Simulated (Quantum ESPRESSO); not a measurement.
# TiSe2: the choice of smearing, part 2 of 3

Two starts of TiSe2 are run at each rung of the smearing.

Quantum ESPRESSO 7.5; PBEsol with U = 3 eV on Ti d (ortho-atomic projectors); plane waves with GBRV 1.5 PBEsol potentials, no spin-orbit coupling (settings of the first rung).

So far: The structure; Rung 1, start ferro +; Rung 1, start antiferro q=(0,1/2,1/2) +-; Rung 2, start ferro +; Rung 2, start antiferro q=(0,1/2,1/2) +-.

**6. Rung 3, start ferro +**

Input file pw.in:

```
&CONTROL
  calculation = 'scf'
  prefix = 'pwscf'
  outdir = './tmp'
  pseudo_dir = './pseudo'
  disk_io = 'nowf'
  tprnfor = .true.
  tstress = .true.
/
&SYSTEM
  ibrav = 0
  nat = 3
  ntyp = 2
  ecutwfc = 40
  ecutrho = 280
  nbnd = 20
  occupations = 'smearing'
  smearing = 'fd'
  degauss = 0.00183747
  nspin = 2
  starting_magnetization(1) = 0.0833
  starting_magnetization(2) = 0
/
&ELECTRONS
  conv_thr = 6d-09
  electron_maxstep = 150
  mixing_beta = 0.3
/
ATOMIC_SPECIES
Ti     47.8670 ti_pbesol_v1.4.uspp.F.UPF
Se     78.9710 se_pbesol_v1.uspp.F.UPF
CELL_PARAMETERS bohr
   6.6820715767    0.0000000000    0.0000000000
  -3.3410357883    5.7868437353    0.0000000000
   0.0000000000    0.0000000000   11.3459156523
ATOMIC_POSITIONS crystal
Ti      0.0000000000    0.0000000000    0.0000000000
Se      0.3333333333    0.6666666667    0.2552000000
Se      0.6666666667    0.3333333333    0.7448000000
K_POINTS automatic
8 8 4 0 0 0
HUBBARD {ortho-atomic}
U Ti-3d 3.0000
```

The run is started by

```console
> OMP_NUM_THREADS=1 mpirun -n 2 pw.x -nk 2 -in pw.in > pw.out
```

The log of the run:

```text
     [... lines left out ...]
Program PWSCF v.7.5 starts
     [... lines left out ...]
     number of atoms/cell      =            3
     [... lines left out ...]
     number of electrons       =        24.00
     number of Kohn-Sham states=           20
     kinetic-energy cutoff     =      40.0000  Ry
     charge density cutoff     =     280.0000  Ry
     scf convergence threshold =      6.0E-09
     [... lines left out ...]
     12 Sym. Ops., with inversion, found
     [... lines left out ...]
     number of k points=    35  Fermi-Dirac smearing, width (Ry)=  0.0018
     [... lines left out ...]
     iteration # 16     ecut=    40.00 Ry     beta= 0.30
     [... lines left out ...]
     Magnetic moment per site  (integrated on atomic sphere of radius R)
     atom   1 (R=0.298)  charge=  9.7916  magn=  0.0007
     atom   2 (R=0.298)  charge=  3.9054  magn= -0.0001
     atom   3 (R=0.298)  charge=  3.9054  magn= -0.0001
     [... lines left out ...]
     Tr[ns(  1)] (up, down, total) =   1.12417  1.12317  2.24733
     [... lines left out ...]
     the Fermi energy is     8.1935 ev
!    total energy              =    -205.81777663 Ry
     estimated scf accuracy    <          4.8E-09 Ry
     smearing contrib. (-TS)   =      -0.00015070 Ry
     [... lines left out ...]
     total magnetization       =     0.00 Bohr mag/cell
     absolute magnetization    =     0.00 Bohr mag/cell
     convergence has been achieved in  16 iterations
     [... lines left out ...]
     Total force =     0.000217     Total SCF correction =     0.000090
     [... lines left out ...]
          total   stress  (Ry/bohr**3)                   (kbar)     P=        3.37
     [... lines left out ...]
```

Run time: 56 s. Hardware: 2 MPI ranks of Intel Xeon Platinum 8259CL at 2.50GHz (Skylake/Cascade Lake), shared host; peak memory 0.3 GiB.

Numbers from this step:

```yaml
magnetization: 0 μB
final_state: non-magnetic
largest_moment: 0 μB
```

**7. Rung 3, start antiferro q=(0,1/2,1/2) +-**

Input file pw.in:

```
&CONTROL
  calculation = 'scf'
  prefix = 'pwscf'
  outdir = './tmp'
  pseudo_dir = './pseudo'
  disk_io = 'nowf'
  tprnfor = .true.
  tstress = .true.
/
&SYSTEM
  ibrav = 0
  nat = 6
  ntyp = 3
  ecutwfc = 40
  ecutrho = 280
  nbnd = 34
  occupations = 'smearing'
  smearing = 'fd'
  degauss = 0.00183747
  nspin = 2
  starting_magnetization(1) = 0.0833
  starting_magnetization(2) = -0.0833
  starting_magnetization(3) = 0
/
&ELECTRONS
  conv_thr = 1.2d-08
  electron_maxstep = 150
  mixing_beta = 0.3
/
ATOMIC_SPECIES
Ti1    47.8670 ti_pbesol_v1.4.uspp.F.UPF
Ti2    47.8670 ti_pbesol_v1.4.uspp.F.UPF
Se     78.9710 se_pbesol_v1.uspp.F.UPF
CELL_PARAMETERS bohr
   6.6820715767    0.0000000000    0.0000000000
  -6.6820715767   11.5736874707    0.0000000000
  -3.3410357883    5.7868437353   11.3459156523
ATOMIC_POSITIONS crystal
Ti1     0.0000000000    0.0000000000    0.0000000000
Ti2     0.0000000000    0.5000000000    0.0000000000
Se      0.3333333333    0.2057333334    0.2552000000
Se      0.3333333333    0.7057333334    0.2552000000
Se      0.6666666667    0.7942666666    0.7448000000
Se      0.6666666667    0.2942666666    0.7448000000
K_POINTS automatic
8 4 4 0 0 0
HUBBARD {ortho-atomic}
U Ti1-3d 3.0000
U Ti2-3d 3.0000
```

The log of the run:

```text
     [... lines left out ...]
Program PWSCF v.7.5 starts
     [... lines left out ...]
     number of atoms/cell      =            6
     [... lines left out ...]
     number of electrons       =        48.00
     number of Kohn-Sham states=           34
     kinetic-energy cutoff     =      40.0000  Ry
     charge density cutoff     =     280.0000  Ry
     scf convergence threshold =      1.2E-08
     [... lines left out ...]
      4 Sym. Ops., with inversion, found
     [... lines left out ...]
     number of k points=    56  Fermi-Dirac smearing, width (Ry)=  0.0018
     [... lines left out ...]
     iteration # 15     ecut=    40.00 Ry     beta= 0.30
     [... lines left out ...]
     Magnetic moment per site  (integrated on atomic sphere of radius R)
     atom   1 (R=0.298)  charge=  9.7917  magn=  0.0002
     atom   2 (R=0.298)  charge=  9.7917  magn=  0.0002
     atom   3 (R=0.298)  charge=  3.9055  magn= -0.0000
     atom   4 (R=0.298)  charge=  3.9055  magn= -0.0000
     atom   5 (R=0.298)  charge=  3.9055  magn= -0.0000
     atom   6 (R=0.298)  charge=  3.9055  magn= -0.0000
     [... lines left out ...]
     Tr[ns(  1)] (up, down, total) =   1.12413  1.12386  2.24798
     [... lines left out ...]
     Tr[ns(  2)] (up, down, total) =   1.12410  1.12389  2.24799
     [... lines left out ...]
     the Fermi energy is     8.1878 ev
!    total energy              =    -411.63570121 Ry
     estimated scf accuracy    <       0.00000001 Ry
     smearing contrib. (-TS)   =      -0.00028250 Ry
     [... lines left out ...]
     total magnetization       =     0.00 Bohr mag/cell
     absolute magnetization    =     0.00 Bohr mag/cell
     convergence has been achieved in  15 iterations
     [... lines left out ...]
     Total force =     0.000391     Total SCF correction =     0.000059
     [... lines left out ...]
          total   stress  (Ry/bohr**3)                   (kbar)     P=        3.21
     [... lines left out ...]
```

It took 5.5 min on 2 MPI ranks; peak memory 0.7 GiB; 11 min of CPU time.

Numbers from this step:

```
magnetization  : 0 μB
final state    : non-magnetic
largest moment : 0 μB
```

**8. Rung 4, start ferro +**

Input file pw.in:

```
&CONTROL
  calculation = 'scf'
  prefix = 'pwscf'
  outdir = './tmp'
  pseudo_dir = './pseudo'
  disk_io = 'nowf'
  tprnfor = .true.
  tstress = .true.
/
&SYSTEM
  ibrav = 0
  nat = 3
  ntyp = 2
  ecutwfc = 40
  ecutrho = 280
  nbnd = 20
  occupations = 'smearing'
  smearing = 'gaussian'
  degauss = 0.00999582
  nspin = 2
  starting_magnetization(1) = 0.0833
  starting_magnetization(2) = 0
/
&ELECTRONS
  conv_thr = 6d-09
  electron_maxstep = 150
  mixing_beta = 0.3
/
ATOMIC_SPECIES
Ti     47.8670 ti_pbesol_v1.4.uspp.F.UPF
Se     78.9710 se_pbesol_v1.uspp.F.UPF
CELL_PARAMETERS bohr
   6.6820715767    0.0000000000    0.0000000000
  -3.3410357883    5.7868437353    0.0000000000
   0.0000000000    0.0000000000   11.3459156523
ATOMIC_POSITIONS crystal
Ti      0.0000000000    0.0000000000    0.0000000000
Se      0.3333333333    0.6666666667    0.2552000000
Se      0.6666666667    0.3333333333    0.7448000000
K_POINTS automatic
8 8 4 0 0 0
HUBBARD {ortho-atomic}
U Ti-3d 3.0000
```

The log of the run:

```text
     [... lines left out ...]
Program PWSCF v.7.5 starts
     [... lines left out ...]
     number of atoms/cell      =            3
     [... lines left out ...]
     number of electrons       =        24.00
     number of Kohn-Sham states=           20
     kinetic-energy cutoff     =      40.0000  Ry
     charge density cutoff     =     280.0000  Ry
     scf convergence threshold =      6.0E-09
     [... lines left out ...]
     12 Sym. Ops., with inversion, found
     [... lines left out ...]
     number of k points=    35  Gaussian smearing, width (Ry)=  0.0100
     [... lines left out ...]
     iteration # 16     ecut=    40.00 Ry     beta= 0.30
     [... lines left out ...]
     Magnetic moment per site  (integrated on atomic sphere of radius R)
     atom   1 (R=0.298)  charge=  9.7921  magn=  0.0001
     atom   2 (R=0.298)  charge=  3.9051  magn= -0.0000
     atom   3 (R=0.298)  charge=  3.9051  magn= -0.0000
     [... lines left out ...]
     Tr[ns(  1)] (up, down, total) =   1.12430  1.12415  2.24845
     [... lines left out ...]
     the Fermi energy is     8.1604 ev
!    total energy              =    -205.81800334 Ry
     estimated scf accuracy    <          2.9E-09 Ry
     smearing contrib. (-TS)   =      -0.00053997 Ry
     [... lines left out ...]
     total magnetization       =     0.00 Bohr mag/cell
     absolute magnetization    =     0.00 Bohr mag/cell
     convergence has been achieved in  16 iterations
     [... lines left out ...]
     Total force =     0.000276     Total SCF correction =     0.000027
     [... lines left out ...]
          total   stress  (Ry/bohr**3)                   (kbar)     P=        3.29
     [... lines left out ...]
```

Run time: 59 s. Hardware: 2 MPI ranks; peak memory 0.31 GiB.

This step gave:

- magnetization: 0 μB
- final state: non-magnetic
- largest moment: 0 μB

**9. Rung 4, start antiferro q=(0,1/2,1/2) +-**

Input file pw.in:

```
&CONTROL
  calculation = 'scf'
  prefix = 'pwscf'
  outdir = './tmp'
  pseudo_dir = './pseudo'
  disk_io = 'nowf'
  tprnfor = .true.
  tstress = .true.
/
&SYSTEM
  ibrav = 0
  nat = 6
  ntyp = 3
  ecutwfc = 40
  ecutrho = 280
  nbnd = 34
  occupations = 'smearing'
  smearing = 'gaussian'
  degauss = 0.00999582
  nspin = 2
  starting_magnetization(1) = 0.0833
  starting_magnetization(2) = -0.0833
  starting_magnetization(3) = 0
/
&ELECTRONS
  conv_thr = 1.2d-08
  electron_maxstep = 150
  mixing_beta = 0.3
/
ATOMIC_SPECIES
Ti1    47.8670 ti_pbesol_v1.4.uspp.F.UPF
Ti2    47.8670 ti_pbesol_v1.4.uspp.F.UPF
Se     78.9710 se_pbesol_v1.uspp.F.UPF
CELL_PARAMETERS bohr
   6.6820715767    0.0000000000    0.0000000000
  -6.6820715767   11.5736874707    0.0000000000
  -3.3410357883    5.7868437353   11.3459156523
ATOMIC_POSITIONS crystal
Ti1     0.0000000000    0.0000000000    0.0000000000
Ti2     0.0000000000    0.5000000000    0.0000000000
Se      0.3333333333    0.2057333334    0.2552000000
Se      0.3333333333    0.7057333334    0.2552000000
Se      0.6666666667    0.7942666666    0.7448000000
Se      0.6666666667    0.2942666666    0.7448000000
K_POINTS automatic
8 4 4 0 0 0
HUBBARD {ortho-atomic}
U Ti1-3d 3.0000
U Ti2-3d 3.0000
```

The log of the run:

```text
     [... lines left out ...]
Program PWSCF v.7.5 starts
     [... lines left out ...]
     number of atoms/cell      =            6
     [... lines left out ...]
     number of electrons       =        48.00
     number of Kohn-Sham states=           34
     kinetic-energy cutoff     =      40.0000  Ry
     charge density cutoff     =     280.0000  Ry
     scf convergence threshold =      1.2E-08
     [... lines left out ...]
      4 Sym. Ops., with inversion, found
     [... lines left out ...]
     number of k points=    56  Gaussian smearing, width (Ry)=  0.0100
     [... lines left out ...]
     iteration # 15     ecut=    40.00 Ry     beta= 0.30
     [... lines left out ...]
     Magnetic moment per site  (integrated on atomic sphere of radius R)
     atom   1 (R=0.298)  charge=  9.7921  magn=  0.0000
     atom   2 (R=0.298)  charge=  9.7921  magn=  0.0001
     atom   3 (R=0.298)  charge=  3.9053  magn= -0.0000
     atom   4 (R=0.298)  charge=  3.9053  magn= -0.0000
     atom   5 (R=0.298)  charge=  3.9053  magn= -0.0000
     atom   6 (R=0.298)  charge=  3.9053  magn= -0.0000
     [... lines left out ...]
     Tr[ns(  1)] (up, down, total) =   1.12437  1.12431  2.24868
     [... lines left out ...]
     Tr[ns(  2)] (up, down, total) =   1.12442  1.12427  2.24868
     [... lines left out ...]
     the Fermi energy is     8.1579 ev
!    total energy              =    -411.63613646 Ry
     estimated scf accuracy    <          8.7E-09 Ry
     smearing contrib. (-TS)   =      -0.00102527 Ry
     [... lines left out ...]
     total magnetization       =     0.00 Bohr mag/cell
     absolute magnetization    =     0.00 Bohr mag/cell
     convergence has been achieved in  15 iterations
     [... lines left out ...]
     Total force =     0.000470     Total SCF correction =     0.000063
     [... lines left out ...]
          total   stress  (Ry/bohr**3)                   (kbar)     P=        3.16
     [... lines left out ...]
```

The job ended after 6.5 min (2 MPI ranks; peak memory 0.7 GiB; 13 min of CPU time).

This step gave:

* magnetization: 0 μB
* final state: non-magnetic
* largest moment: 0 μB

**10. Rung 5, start ferro +**

Input file pw.in:

```
&CONTROL
  calculation = 'scf'
  prefix = 'pwscf'
  outdir = './tmp'
  pseudo_dir = './pseudo'
  disk_io = 'nowf'
  tprnfor = .true.
  tstress = .true.
/
&SYSTEM
  ibrav = 0
  nat = 3
  ntyp = 2
  ecutwfc = 40
  ecutrho = 280
  nbnd = 20
  occupations = 'smearing'
  smearing = 'mp'
  degauss = 0.01469973
  nspin = 2
  starting_magnetization(1) = 0.0833
  starting_magnetization(2) = 0
/
&ELECTRONS
  conv_thr = 6d-09
  electron_maxstep = 150
  mixing_beta = 0.3
/
ATOMIC_SPECIES
Ti     47.8670 ti_pbesol_v1.4.uspp.F.UPF
Se     78.9710 se_pbesol_v1.uspp.F.UPF
CELL_PARAMETERS bohr
   6.6820715767    0.0000000000    0.0000000000
  -3.3410357883    5.7868437353    0.0000000000
   0.0000000000    0.0000000000   11.3459156523
ATOMIC_POSITIONS crystal
Ti      0.0000000000    0.0000000000    0.0000000000
Se      0.3333333333    0.6666666667    0.2552000000
Se      0.6666666667    0.3333333333    0.7448000000
K_POINTS automatic
8 8 4 0 0 0
HUBBARD {ortho-atomic}
U Ti-3d 3.0000
```

The log of the run:

```text
     [... lines left out ...]
Program PWSCF v.7.5 starts
     [... lines left out ...]
     number of atoms/cell      =            3
     [... lines left out ...]
     number of electrons       =        24.00
     number of Kohn-Sham states=           20
     kinetic-energy cutoff     =      40.0000  Ry
     charge density cutoff     =     280.0000  Ry
     scf convergence threshold =      6.0E-09
     [... lines left out ...]
     12 Sym. Ops., with inversion, found
     [... lines left out ...]
     number of k points=    35  Methfessel-Paxton smearing, width (Ry)=  0.0147
     [... lines left out ...]
     iteration # 16     ecut=    40.00 Ry     beta= 0.30
     [... lines left out ...]
     Magnetic moment per site  (integrated on atomic sphere of radius R)
     atom   1 (R=0.298)  charge=  9.7918  magn=  0.0001
     atom   2 (R=0.298)  charge=  3.9053  magn= -0.0000
     atom   3 (R=0.298)  charge=  3.9053  magn= -0.0000
     [... lines left out ...]
     Tr[ns(  1)] (up, down, total) =   1.12401  1.12383  2.24784
     [... lines left out ...]
     the Fermi energy is     8.1695 ev
!    total energy              =    -205.81774335 Ry
     estimated scf accuracy    <          3.4E-09 Ry
     smearing contrib. (-TS)   =      -0.00009886 Ry
     [... lines left out ...]
     total magnetization       =     0.00 Bohr mag/cell
     absolute magnetization    =     0.00 Bohr mag/cell
     convergence has been achieved in  16 iterations
     [... lines left out ...]
     Total force =     0.000296     Total SCF correction =     0.000041
     [... lines left out ...]
          total   stress  (Ry/bohr**3)                   (kbar)     P=        3.34
     [... lines left out ...]
```

Elapsed: 65 s, on 2 MPI ranks; peak memory 0.3 GiB; 2.2 min of CPU time.

Numbers from this step:

| Item | Value |
| --- | --- |
| magnetization | 0 μB |
| final state | non-magnetic |
| largest moment | 0 μB |

**11. Rung 5, start antiferro q=(0,1/2,1/2) +-**

Input file pw.in:

```
&CONTROL
  calculation = 'scf'
  prefix = 'pwscf'
  outdir = './tmp'
  pseudo_dir = './pseudo'
  disk_io = 'nowf'
  tprnfor = .true.
  tstress = .true.
/
&SYSTEM
  ibrav = 0
  nat = 6
  ntyp = 3
  ecutwfc = 40
  ecutrho = 280
  nbnd = 34
  occupations = 'smearing'
  smearing = 'mp'
  degauss = 0.01469973
  nspin = 2
  starting_magnetization(1) = 0.0833
  starting_magnetization(2) = -0.0833
  starting_magnetization(3) = 0
/
&ELECTRONS
  conv_thr = 1.2d-08
  electron_maxstep = 150
  mixing_beta = 0.3
/
ATOMIC_SPECIES
Ti1    47.8670 ti_pbesol_v1.4.uspp.F.UPF
Ti2    47.8670 ti_pbesol_v1.4.uspp.F.UPF
Se     78.9710 se_pbesol_v1.uspp.F.UPF
CELL_PARAMETERS bohr
   6.6820715767    0.0000000000    0.0000000000
  -6.6820715767   11.5736874707    0.0000000000
  -3.3410357883    5.7868437353   11.3459156523
ATOMIC_POSITIONS crystal
Ti1     0.0000000000    0.0000000000    0.0000000000
Ti2     0.0000000000    0.5000000000    0.0000000000
Se      0.3333333333    0.2057333334    0.2552000000
Se      0.3333333333    0.7057333334    0.2552000000
Se      0.6666666667    0.7942666666    0.7448000000
Se      0.6666666667    0.2942666666    0.7448000000
K_POINTS automatic
8 4 4 0 0 0
HUBBARD {ortho-atomic}
U Ti1-3d 3.0000
U Ti2-3d 3.0000
```

The log of the run:

```text
     [... lines left out ...]
Program PWSCF v.7.5 starts
     [... lines left out ...]
     number of atoms/cell      =            6
     [... lines left out ...]
     number of electrons       =        48.00
     number of Kohn-Sham states=           34
     kinetic-energy cutoff     =      40.0000  Ry
     charge density cutoff     =     280.0000  Ry
     scf convergence threshold =      1.2E-08
     [... lines left out ...]
      4 Sym. Ops., with inversion, found
     [... lines left out ...]
     number of k points=    56  Methfessel-Paxton smearing, width (Ry)=  0.0147
     [... lines left out ...]
     iteration # 16     ecut=    40.00 Ry     beta= 0.30
     [... lines left out ...]
     Magnetic moment per site  (integrated on atomic sphere of radius R)
     atom   1 (R=0.298)  charge=  9.7919  magn=  0.0001
     atom   2 (R=0.298)  charge=  9.7919  magn=  0.0001
     atom   3 (R=0.298)  charge=  3.9054  magn= -0.0000
     atom   4 (R=0.298)  charge=  3.9054  magn= -0.0000
     atom   5 (R=0.298)  charge=  3.9054  magn= -0.0000
     atom   6 (R=0.298)  charge=  3.9054  magn= -0.0000
     [... lines left out ...]
     Tr[ns(  1)] (up, down, total) =   1.12421  1.12409  2.24830
     [... lines left out ...]
     Tr[ns(  2)] (up, down, total) =   1.12423  1.12406  2.24829
     [... lines left out ...]
     the Fermi energy is     8.1692 ev
!    total energy              =    -411.63564798 Ry
     estimated scf accuracy    <          3.0E-09 Ry
     smearing contrib. (-TS)   =      -0.00020617 Ry
     [... lines left out ...]
     total magnetization       =     0.00 Bohr mag/cell
     absolute magnetization    =     0.00 Bohr mag/cell
     convergence has been achieved in  16 iterations
     [... lines left out ...]
     Total force =     0.000472     Total SCF correction =     0.000016
     [... lines left out ...]
          total   stress  (Ry/bohr**3)                   (kbar)     P=        3.18
     [... lines left out ...]
```

Wall time 7.1 min (2 MPI ranks); peak memory 0.7 GiB.

Read from the output:

```yaml
magnetization: 0 μB
final_state: non-magnetic
largest_moment: 0 μB
```

[end of part 2 of 3]

[Logs and program files are shortened in this print: banners, set-up blocks, solver, clock and traceback lines can be left out without a mark of their own.]

[Logs are printed without paths, hosts, clocks, repeated set-up lines and the standing remarks that a program may print on its own settings, such as how far it seeks lower states.]

[Hosts, paths, dates, database ids (printed as entryN), source tags and the programs' standing remarks are cut or masked in the printed files.]

[Where a cell is said to come from a database of computed structures, the database is the Materials Project.]
